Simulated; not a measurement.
## The antisite B_Ga in GaBO3 (R-3c) at charge 0

One charge state (0) of a antisite in GaBO3 (R-3c), run in a cell of 80 host atoms with 1 Ga taken out and 1 B put in.

Calculated with an electronic-structure code; plane-wave PAW DFT, PBEsol; relaxation and single points of a defect supercell.

### 1. The starting structure

The cell holds 80 atoms: 15 Ga, 17 B and 48 O. Its edges and angles: a = 10.832 Å, b = 10.832 Å, c = 10.832 Å, α = 50.1°, β = 50.1°, γ = 50.1°. It derives from GaBO3 (space group R-3c). Nearest the centre at fractional (0.500, 0.500, 0.500): B72 at 0.00 Å, O46 at 1.99 Å, O38 at 1.99 Å, O59 at 1.99 Å, O70 at 1.99 Å, O15 at 1.99 Å, O27 at 1.99 Å, B63 at 2.90 Å.

Structure file:

```xyz
80
Lattice="4.5849 2.6471 9.4498 -4.5849 2.6471 9.4498 0.0000 -5.2942 9.4498" Properties=species:S:1:pos:R:3 pbc="T T T"
Ga    0.0000    0.0000    7.0874
Ga    0.0000    0.0000    0.0000
B     0.0000    0.0000    3.5437
B     0.0000    0.0000   10.6311
O     0.9120    1.3235    8.2686
O    -1.6022    0.1281    8.2686
O     0.6902   -1.4516    8.2686
O     1.6022   -0.1281    5.9062
O    -0.6902    1.4516    5.9062
O    -0.9120   -1.3235    5.9062
Ga    0.0000   -2.6471   11.8123
Ga    0.0000   -2.6471    4.7249
B     0.0000   -2.6471    8.2686
B     0.0000   -2.6471   15.3560
O     0.9120   -1.3235   12.9935
O    -1.6022   -2.5190   12.9935
O     0.6902   -4.0987   12.9935
O     1.6022   -2.7752   10.6311
O    -0.6902   -1.1955   10.6311
O    -0.9120   -3.9706   10.6311
Ga   -2.2925    1.3235   11.8123
Ga   -2.2925    1.3235    4.7249
B    -2.2925    1.3235    8.2686
B    -2.2925    1.3235   15.3560
O    -1.3804    2.6471   12.9935
O    -3.8947    1.4516   12.9935
O    -1.6022   -0.1281   12.9935
O    -0.6902    1.1955   10.6311
O    -2.9827    2.7752   10.6311
O    -3.2045    0.0000   10.6311
Ga   -2.2925   -1.3235   16.5372
Ga   -2.2925   -1.3235    9.4498
B    -2.2925   -1.3235   12.9935
B    -2.2925   -1.3235   20.0809
O    -1.3804    0.0000   17.7185
O    -3.8947   -1.1955   17.7185
O    -1.6022   -2.7752   17.7185
O    -0.6902   -1.4516   15.3560
O    -2.9827    0.1281   15.3560
O    -3.2045   -2.6471   15.3560
Ga    2.2925    1.3235   11.8123
Ga    2.2925    1.3235    4.7249
B     2.2925    1.3235    8.2686
B     2.2925    1.3235   15.3560
O     3.2045    2.6471   12.9935
O     0.6902    1.4516   12.9935
O     2.9827   -0.1281   12.9935
O     3.8947    1.1955   10.6311
O     1.6022    2.7752   10.6311
O     1.3804    0.0000   10.6311
Ga    2.2925   -1.3235   16.5372
Ga    2.2925   -1.3235    9.4498
B     2.2925   -1.3235   12.9935
B     2.2925   -1.3235   20.0809
O     3.2045    0.0000   17.7185
O     0.6902   -1.1955   17.7185
O     2.9827   -2.7752   17.7185
O     3.8947   -1.4516   15.3560
O     1.6022    0.1281   15.3560
O     1.3804   -2.6471   15.3560
Ga    0.0000    2.6471   16.5372
Ga    0.0000    2.6471    9.4498
B     0.0000    2.6471   12.9935
B     0.0000    2.6471   20.0809
O     0.9120    3.9706   17.7185
O    -1.6022    2.7752   17.7185
O     0.6902    1.1955   17.7185
O     1.6022    2.5190   15.3560
O    -0.6902    4.0987   15.3560
O    -0.9120    1.3235   15.3560
Ga    0.0000    0.0000   21.2622
B     0.0000    0.0000   14.1748
B     0.0000    0.0000   17.7185
B     0.0000    0.0000   24.8058
O     0.9120    1.3235   22.4434
O    -1.6022    0.1281   22.4434
O     0.6902   -1.4516   22.4434
O     1.6022   -0.1281   20.0809
O    -0.6902    1.4516   20.0809
O    -0.9120   -1.3235   20.0809
```

The host's dielectric constants go in as inputs: (3.90, 3.90, 3.48) for the electrons alone, (10.39, 10.39, 11.08) with the ions, from a response run on this crystal (DFPT, PBEsol) at that run's own cell.

The cell's shortest repeat is 9.2 Å.

### 2. Geometry, PBEsol

Random displacements of about 0.05 Å break the site symmetry at the start, so that the relaxation can reach a distorted minimum if there is one. Forces are taken at one point at (¼, ¼, ¼).

File q0.relax/input.yaml:

```yaml
crystal:
  lattice:
    - [2.29245231, 1.32354796, 4.72492267]
    - [-2.29245231, 1.32354796, 4.72492267]
    - [0.0, -2.64709591, 4.72492267]
  atoms:
    - { symbol: Ga, position: [0.5, 0.5, 0.5] }
    - { symbol: Ga, position: [0.0, 0.0, 0.0] }
    - { symbol: B, position: [0.25, 0.25, 0.25] }
    - { symbol: B, position: [0.75, 0.75, 0.75] }
    - { symbol: O, position: [0.94892307, 0.55107693, 0.25] }
    - { symbol: O, position: [0.25, 0.94892307, 0.55107693] }
    - { symbol: O, position: [0.55107693, 0.25, 0.94892307] }
    - { symbol: O, position: [0.75, 0.05107693, 0.44892307] }
    - { symbol: O, position: [0.44892307, 0.75, 0.05107693] }
    - { symbol: O, position: [0.05107693, 0.44892307, 0.75] }
  supercell: [2, 2, 2]
  defects: [{ substitution: { at: 71, symbol: B } }]
basis:
  ecutwfc: 420
  xc_grid: 2
hamiltonian:
  xc: pbesol
kpoints:
  mp_grid: { grid: [1, 1, 1], shift: [0.25, 0.25, 0.25] }
scf:
  occupations: { method: fixed }
  max_iter: 80
output:
  forces: true
  charged_corrections: { epsilon: [3.9, 3.9, 3.48], static_epsilon: [10.39, 10.39, 11.08] }
relax:
  f_tol: 0.02
  max_steps: 80
  random_displacement: { amplitude: 0.05, seed: 8426 }
checkpoint:
  write: "../q0.relax.run"
  compress: false
  write_wavefunctions: true
  write_every: 100000
```

Command:

```sh
$ dft run input.yaml --threads 4 --pin off --max-ram 7536MiB --backend cpu --events-out ev --progress --plain --runs-dir out
```

Numbers of over 12 decimals in the logs are rounded to 6 here.

The log of the run:

```text
[... repeated set-up lines and file paths are left out, and long positions are rounded to six places ...]
Engine: dft, aarch64-unknown-linux-gnu
Pseudopotentials: kind: paw
Pseudopotential: Ga, paw, valence charge 13, recommended cutoff 420 eV (normal), Ga.paw
Pseudopotential: B, paw, valence charge 3, recommended cutoff 420 eV (normal), B.paw
Pseudopotential: O, paw, valence charge 6, recommended cutoff 420 eV (normal), O.paw
Functional definition: PBEsol
  exchange = pbesol_x
  correlation = pbesol_c
Crystal: 80 atoms, lattice volume = 688.139 Å³
Basis set: ecut = 420 eV, 13447 PW (Γ), exchange–correlation on 150×150×150 points (8 copies of the dense FFT grid, shifted against one another)
Bands: 347, of which v1, the nominal top of the filled ones, is band 267 counted from 1 (266 counted from 0)
Symmetry: 1 space group operations
k-points: 1
Non-local potential: Ga, projectors of the file, l = 0: 2, l = 1: 2, l = 2: 3, l = 3: 1
Non-local potential: B, projectors of the file, l = 0: 2, l = 1: 2, l = 2: 1
Non-local potential: O, projectors of the file, l = 0: 2, l = 1: 2, l = 2: 1
PAW form: soft (Blöchl's): semilocal exchange-correlation on the pseudo side does not see the compensation charge
PAW frozen core: Ga, regenerated for the run's functional, and the local potential with it (the file was generated under x = pbe(κ = 0.804, μ = 0.219515), c = pbe(β = 0.066725))
PAW frozen core: B, regenerated for the run's functional, and the local potential with it (the file was generated under x = pbe(κ = 0.804, μ = 0.219515), c = pbe(β = 0.066725))
PAW frozen core: O, regenerated for the run's functional, and the local potential with it (the file was generated under x = pbe(κ = 0.804, μ = 0.219515), c = pbe(β = 0.066725))
PAW one-centre angular grid: Ga, 590 points (default); XC on 64 Gauss nodes
PAW one-centre angular grid: B, 110 points (default); XC on 64 Gauss nodes
PAW one-centre angular grid: O, 110 points (default); XC on 64 Gauss nodes
Initial density: superposition of atomic densities (neutral atoms: chi_scale 0, normalization atom), corrected by the library's trained network
Initial wavefunctions: pseudopotential atomic-orbital guess
Functional: x = pbesol(κ = 0.804, μ = 0.123457), c = pbesol(β = 0.046)
SCF iter   1: F=—  HF=-85708.859647 eV  |F-HF|=—  |Δ(HF+E_count)|=         —  Δρ=1.46e-2  dr2=1.10e0  ethr=1.77e-3  ⟨swp⟩=5.0  Hψ=1077  notcnv=0  defer=78
preconditioner: auto → Resta (q_TF=auto, 2.615 Å⁻¹)  ε∞=4.3  [insulator: Δε(μ)=3.130 eV  Ē_g=17.909 eV  n_scr=210 (ndim 8)  ℏωp=32.7 eV  f_vac=0.000  ε∞_Penn≈4.3]
SCF iter   2: F=—  HF=-85708.533346 eV  |F-HF|=—  |Δ(HF+E_count)|=   3.26e-1  Δρ=2.50e-3  dr2=5.17e-2  ethr=2.05e-4  ⟨swp⟩=2.0  Hψ=502  notcnv=0  defer=78
SCF iter   3: F=—  HF=-85708.526345 eV  |F-HF|=—  |Δ(HF+E_count)|=   7.00e-3  Δρ=1.22e-3  dr2=1.04e-2  ethr=9.69e-6  ⟨swp⟩=3.0  Hψ=405  notcnv=0  defer=78
SCF iter   4: F=—  HF=-85708.525651 eV  |F-HF|=—  |Δ(HF+E_count)|=   6.94e-4  Δρ=3.70e-4  dr2=6.71e-4  ethr=1.95e-6  ⟨swp⟩=2.0  Hψ=418  notcnv=0  defer=78
SCF iter   5: F=—  HF=-85708.526629 eV  |F-HF|=—  |Δ(HF+E_count)|=   9.79e-4  Δρ=1.41e-4  dr2=1.10e-4  ethr=1.26e-7  ⟨swp⟩=2.0  Hψ=578  notcnv=0  defer=78
SCF iter   6: F=—  HF=-85708.526637 eV  |F-HF|=—  |Δ(HF+E_count)|=   7.73e-6  Δρ=3.95e-5  dr2=1.09e-5  ethr=2.05e-8  ⟨swp⟩=2.0  Hψ=491  notcnv=0  defer=78
SCF iter   7: F=-85708.526639 eV  HF=-85708.526641 eV  |F-HF|=1.73e-6  |Δ(HF+E_count)|=   4.04e-6  Δρ=2.21e-5  dr2=2.49e-6  ethr=1.87e-9  ⟨swp⟩=3.0  Hψ=885  notcnv=0
SCF 1 converged in 7 iterations: F = -85708.526639 eV  dr2 = 2.49e-6
  greatest PAW one-centre occupation: 0.998 electrons in one spin orbital (limit 2), on the Ga atom at site 0 (counted from 0), in its partial waves of l = 2
relax step   1: F+E_penalty+E_count = -85708.52663925 eV  Δ(F+E_penalty+E_count) = +0.000e0 eV  max|allowed force component| = 4.483e0 eV/Å  Δτ_max = 0.0000 Å  (7 SCF iters, dr2 threshold 1.00e-5 eV, accepted)
[... the SCF cycles and remarks between the steps are left out from here to the last step ...]
relax step   2: F+E_penalty+E_count = -85711.44454374 eV  Δ(F+E_penalty+E_count) = -2.918e0 eV  max|allowed force component| = 2.059e0 eV/Å  Δτ_max = 0.1717 Å  (6 SCF iters, dr2 threshold 1.00e-4 eV, accepted)
relax step   3: F+E_penalty+E_count = -85712.62042112 eV  Δ(F+E_penalty+E_count) = -1.176e0 eV  max|allowed force component| = 8.359e-1 eV/Å  Δτ_max = 0.2000 Å  (7 SCF iters, dr2 threshold 1.00e-4 eV, accepted)
relax step   4: F+E_penalty+E_count = -85713.18536956 eV  Δ(F+E_penalty+E_count) = -5.649e-1 eV  max|allowed force component| = 1.380e0 eV/Å  Δτ_max = 0.2000 Å  (6 SCF iters, dr2 threshold 1.00e-4 eV, accepted)
relax step   5: F+E_penalty+E_count = -85713.57459920 eV  Δ(F+E_penalty+E_count) = -3.892e-1 eV  max|allowed force component| = 9.362e-1 eV/Å  Δτ_max = 0.1950 Å  (6 SCF iters, dr2 threshold 1.00e-4 eV, accepted)
relax step   6: F+E_penalty+E_count = -85713.90255405 eV  Δ(F+E_penalty+E_count) = -3.280e-1 eV  max|allowed force component| = 1.000e0 eV/Å  Δτ_max = 0.2000 Å  (6 SCF iters, dr2 threshold 1.00e-4 eV, accepted)
relax step   7: F+E_penalty+E_count = -85714.00605623 eV  Δ(F+E_penalty+E_count) = -1.035e-1 eV  max|allowed force component| = 7.927e-1 eV/Å  Δτ_max = 0.1906 Å  (6 SCF iters, dr2 threshold 1.00e-4 eV, accepted)
relax step   8: F+E_penalty+E_count = -85714.09248432 eV  Δ(F+E_penalty+E_count) = -8.643e-2 eV  max|allowed force component| = 1.334e-1 eV/Å  Δτ_max = 0.0672 Å  (5 SCF iters, dr2 threshold 1.00e-4 eV, accepted)
relax step   9: F+E_penalty+E_count = -85714.09023718 eV  Δ(F+E_penalty+E_count) = +2.247e-3 eV  max|allowed force component| = 1.466e-1 eV/Å  Δτ_max = 0.0256 Å  (6 SCF iters, dr2 threshold 1.11e-6 eV, rejected (line search))
relax step  10: F+E_penalty+E_count = -85714.09690751 eV  Δ(F+E_penalty+E_count) = -4.423e-3 eV  max|allowed force component| = 2.421e-2 eV/Å  Δτ_max = 0.0128 Å  (7 SCF iters, accepted)
SCF iter   1: F=—  HF=-85714.095981 eV  |F-HF|=—  |Δ(HF+E_count)|=         —  Δρ=3.12e-4  dr2=2.20e-4  ethr=2.80e-7  ⟨swp⟩=4.0  Hψ=697  notcnv=0  defer=78
SCF iter   2: F=—  HF=-85714.095921 eV  |F-HF|=—  |Δ(HF+E_count)|=   6.05e-5  Δρ=1.55e-4  dr2=5.54e-5  ethr=4.12e-8  ⟨swp⟩=2.0  Hψ=370  notcnv=0  defer=73
SCF iter   3: F=—  HF=-85714.097048 eV  |F-HF|=—  |Δ(HF+E_count)|=   1.13e-3  Δρ=2.25e-5  dr2=2.52e-6  ethr=1.04e-8  ⟨swp⟩=2.0  Hψ=493  notcnv=0  defer=73
SCF iter   4: F=—  HF=-85714.097048 eV  |F-HF|=—  |Δ(HF+E_count)|=   5.61e-8  Δρ=1.10e-5  dr2=6.52e-7  ethr=4.72e-10  ⟨swp⟩=2.0  Hψ=541  notcnv=0  defer=73
SCF iter   5: F=-85714.097048 eV  HF=-85714.097048 eV  |F-HF|=8.82e-9  |Δ(HF+E_count)|=   9.75e-8  Δρ=2.09e-6  dr2=2.87e-8  ethr=1.87e-11  ⟨swp⟩=2.0  Hψ=1112  notcnv=0
SCF 11 converged in 5 iterations: F = -85714.097048 eV  dr2 = 2.87e-8
relax step  11: F+E_penalty+E_count = -85714.09704823 eV  Δ(F+E_penalty+E_count) = -1.407e-4 eV  max|allowed force component| = 5.616e-3 eV/Å  Δτ_max = 0.0023 Å  (5 SCF iters, accepted)
NSCF: frozen V_eff on 1 k-points
the band table was solved once a step of the walk had ended and its energy, with any forces and stress, was formed, with the checks that follow a solve (1455 applications of the Hamiltonian). They found nothing against the state; [...]
SCF converged after 5 iterations
Free energy (F): -85714.097048 eV
Harris-Foulkes:  -85714.097048 eV  (|F-HF|=8.82e-9)
Internal energy: -85714.097048 eV  (E = F + TS)
E sigma→0 (E₀):  -85714.097048 eV
Fermi energy:    7.881237 eV
--- Per-component energies (eV) ---
  E_band       = -655.537590
  E_kinetic    = 11040.609026
  E_local      = -43464.046819  (includes V_loc(G=0)·N_el)
  E_nonlocal   = 9067.367035
  E_hartree    = 18458.511363
  E_xc         = -5025.515639
  E_vxc        = -5959.480463  (∫ρ·V_xc dr)
  E_paw        = -38042.039401  (= ΣΔE_a)
  E_vpaw       = -8257.131040  (= ΣTr[D̂ρ^β])
  E_aug_tail   = 0.119029  (compensation charges beyond the density's cutoff)
  E_ewald      = -37763.990215
  E_core_change = 14.888573  (= ΣΔE_core)
  E_smearing   = -0.000000  (= −TS)
  E_closure    = 0.000000  (closes the sum)
  Σ components = -85714.097048   (vs F -85714.097048, Δ=0.00e0)
--- Forces (eV/Å), atoms counted from 1 ---
  atom   1  Ga    -0.00113387    -0.00005745     0.00178978
  atom   2  Ga     0.00090210     0.00147527    -0.00127820
  [... 12 atoms left out ...]
  atom  15  O     -0.00110239    -0.00000006    -0.00016454
  [... 11 atoms left out ...]
  atom  27  O     -0.00034366     0.00100439     0.00005146
  [... 5 atoms left out ...]
  atom  33  B      0.00082160    -0.00158370    -0.00045105
  [... 4 atoms left out ...]
  atom  38  O      0.00006590    -0.00028414     0.00017753
  [... 5 atoms left out ...]
  atom  44  B      0.00165594    -0.00039272     0.00191499
  [... 1 atom left out ...]
  atom  46  O     -0.00384039     0.00509031    -0.00225411
  [... 12 atoms left out ...]
  atom  59  O      0.00245171    -0.00188701     0.00302203
  [... 3 atoms left out ...]
  atom  63  B      0.00151717    -0.00181892     0.00332156
  [... 6 atoms left out ...]
  atom  70  O      0.00020970    -0.00199160    -0.00561739
  [... 1 atom left out ...]
  atom  72  B      0.00147563    -0.00206663     0.00191235
  [... 8 atoms left out ...]
  max |Σ_I F_I| component: 1.20e-4 eV/Å
--- Band table (eV) ---
  k-point 0: bands = ["-13.2042", "-12.4518", "-12.1373", "-12.0831", [... 339 left out ...] "20.2007", "20.2993", "20.3474", "20.4659"]
--- Relaxed structure (11 steps of the walk, 10 accepted, 0 SCFs on fresh bases) ---
  F+E_penalty+E_count = -85714.09704823 eV   max|allowed force component| = 5.616e-3 eV/Å
  atoms:
    - { symbol: Ga, position: [0.250313, 0.246274, 0.251328] }
    - { symbol: Ga, position: [0.005380, -0.001523, -0.000544] }
    [... 12 atoms left out ...]
    - { symbol: O, position: [0.467422, 0.268076, 0.623919] }
    [... 11 atoms left out ...]
    - { symbol: O, position: [0.264641, 0.627159, 0.469218] }
    [... 5 atoms left out ...]
    - { symbol: B, position: [0.124181, 0.627531, 0.619665] }
    [... 4 atoms left out ...]
    - { symbol: O, position: [0.375629, 0.530129, 0.733127] }
    [... 5 atoms left out ...]
    - { symbol: B, position: [0.878663, 0.379968, 0.362239] }
    [... 1 atom left out ...]
    - { symbol: O, position: [0.619607, 0.497475, 0.286523] }
    [... 12 atoms left out ...]
    - { symbol: O, position: [0.709178, 0.398833, 0.495629] }
    [... 3 atoms left out ...]
    - { symbol: B, position: [0.618375, 0.639836, 0.122666] }
    [... 6 atoms left out ...]
    - { symbol: O, position: [0.527952, 0.706384, 0.378767] }
    [... 1 atom left out ...]
    - { symbol: B, position: [0.593308, 0.531547, 0.407949] }
    [... 8 atoms left out ...]
```

It took 1.9 min on 4 threads of Arm Neoverse V2, shared host; peak memory 1.7 GiB.

The steps of the relaxation:

| step | energy less that of the first step (eV) | largest force component (eV/Å) |
| --- | --- | --- |
| 1 | 0.0000 | 4.4831 |
| 2 | -2.9179 | 2.0585 |
| 3 | -4.0938 | 0.8359 |
| 4 | -4.6587 | 1.3798 |
| 5 | -5.0480 | 0.9362 |
| 6 | -5.3759 | 1.0005 |
| 7 | -5.4794 | 0.7927 |
| 8 | -5.5658 | 0.1334 |
| 9 | -5.5636 | 0.1466 |
| 10 | -5.5703 | 0.0242 |
| 11 | -5.5704 | 0.0056 |

Relaxation step 9 was tried and not accepted.

The atoms that moved most (Å, from the sites as typed, ahead of the random displacement, the mean shift of all atoms taken out):

| atom | dx | dy | dz | length |
| --- | --- | --- | --- | --- |
| B72 | 0.285 | 0.820 | 0.313 | 0.923 |
| O59 | -0.178 | 0.183 | -0.199 | 0.324 |
| O46 | -0.129 | -0.009 | 0.273 | 0.302 |
| O70 | 0.095 | -0.059 | -0.109 | 0.157 |
| O15 | 0.003 | -0.030 | -0.144 | 0.147 |
| O27 | -0.058 | 0.007 | -0.129 | 0.142 |
| O38 | -0.017 | -0.030 | 0.134 | 0.139 |
| Ga61 | 0.036 | 0.085 | 0.095 | 0.133 |

The largest force component ends at 0.0056 eV/Å, within the tolerance of 0.02 eV/Å. The energy fell by 5.57 eV, counted from the randomly displaced start.

Neighbours of B72 at the end:

| atom | distance (Å) |
| --- | --- |
| O46 | 1.398 |
| O70 | 1.409 |
| O59 | 1.416 |
| B44 | 2.250 |
| B63 | 2.383 |
| O68 | 2.432 |
| B24 | 2.691 |
| O38 | 2.699 |
| O27 | 2.703 |

Among the atoms that came to bonding distance: O46–B72 1.40 Å (from 1.99); O59–B72 1.42 Å (from 1.99); O70–B72 1.41 Å (from 1.99).

(Part 1 of 3 ends here.)

[Logs are printed without paths, hosts, clocks, repeated set-up lines and the standing remarks that a program may print on its own settings, such as how far it seeks lower states.]

[Hosts, paths, dates, database ids (printed as entryN), source tags and the programs' standing remarks are cut or masked in the printed files.]

[A defect's name tells the site on which it was built; relaxed atoms can leave that site.]

[For some hosts the program warned that the k-mesh of the response run may be too coarse for force constants and the static dielectric constant; such warnings are not shown here.]
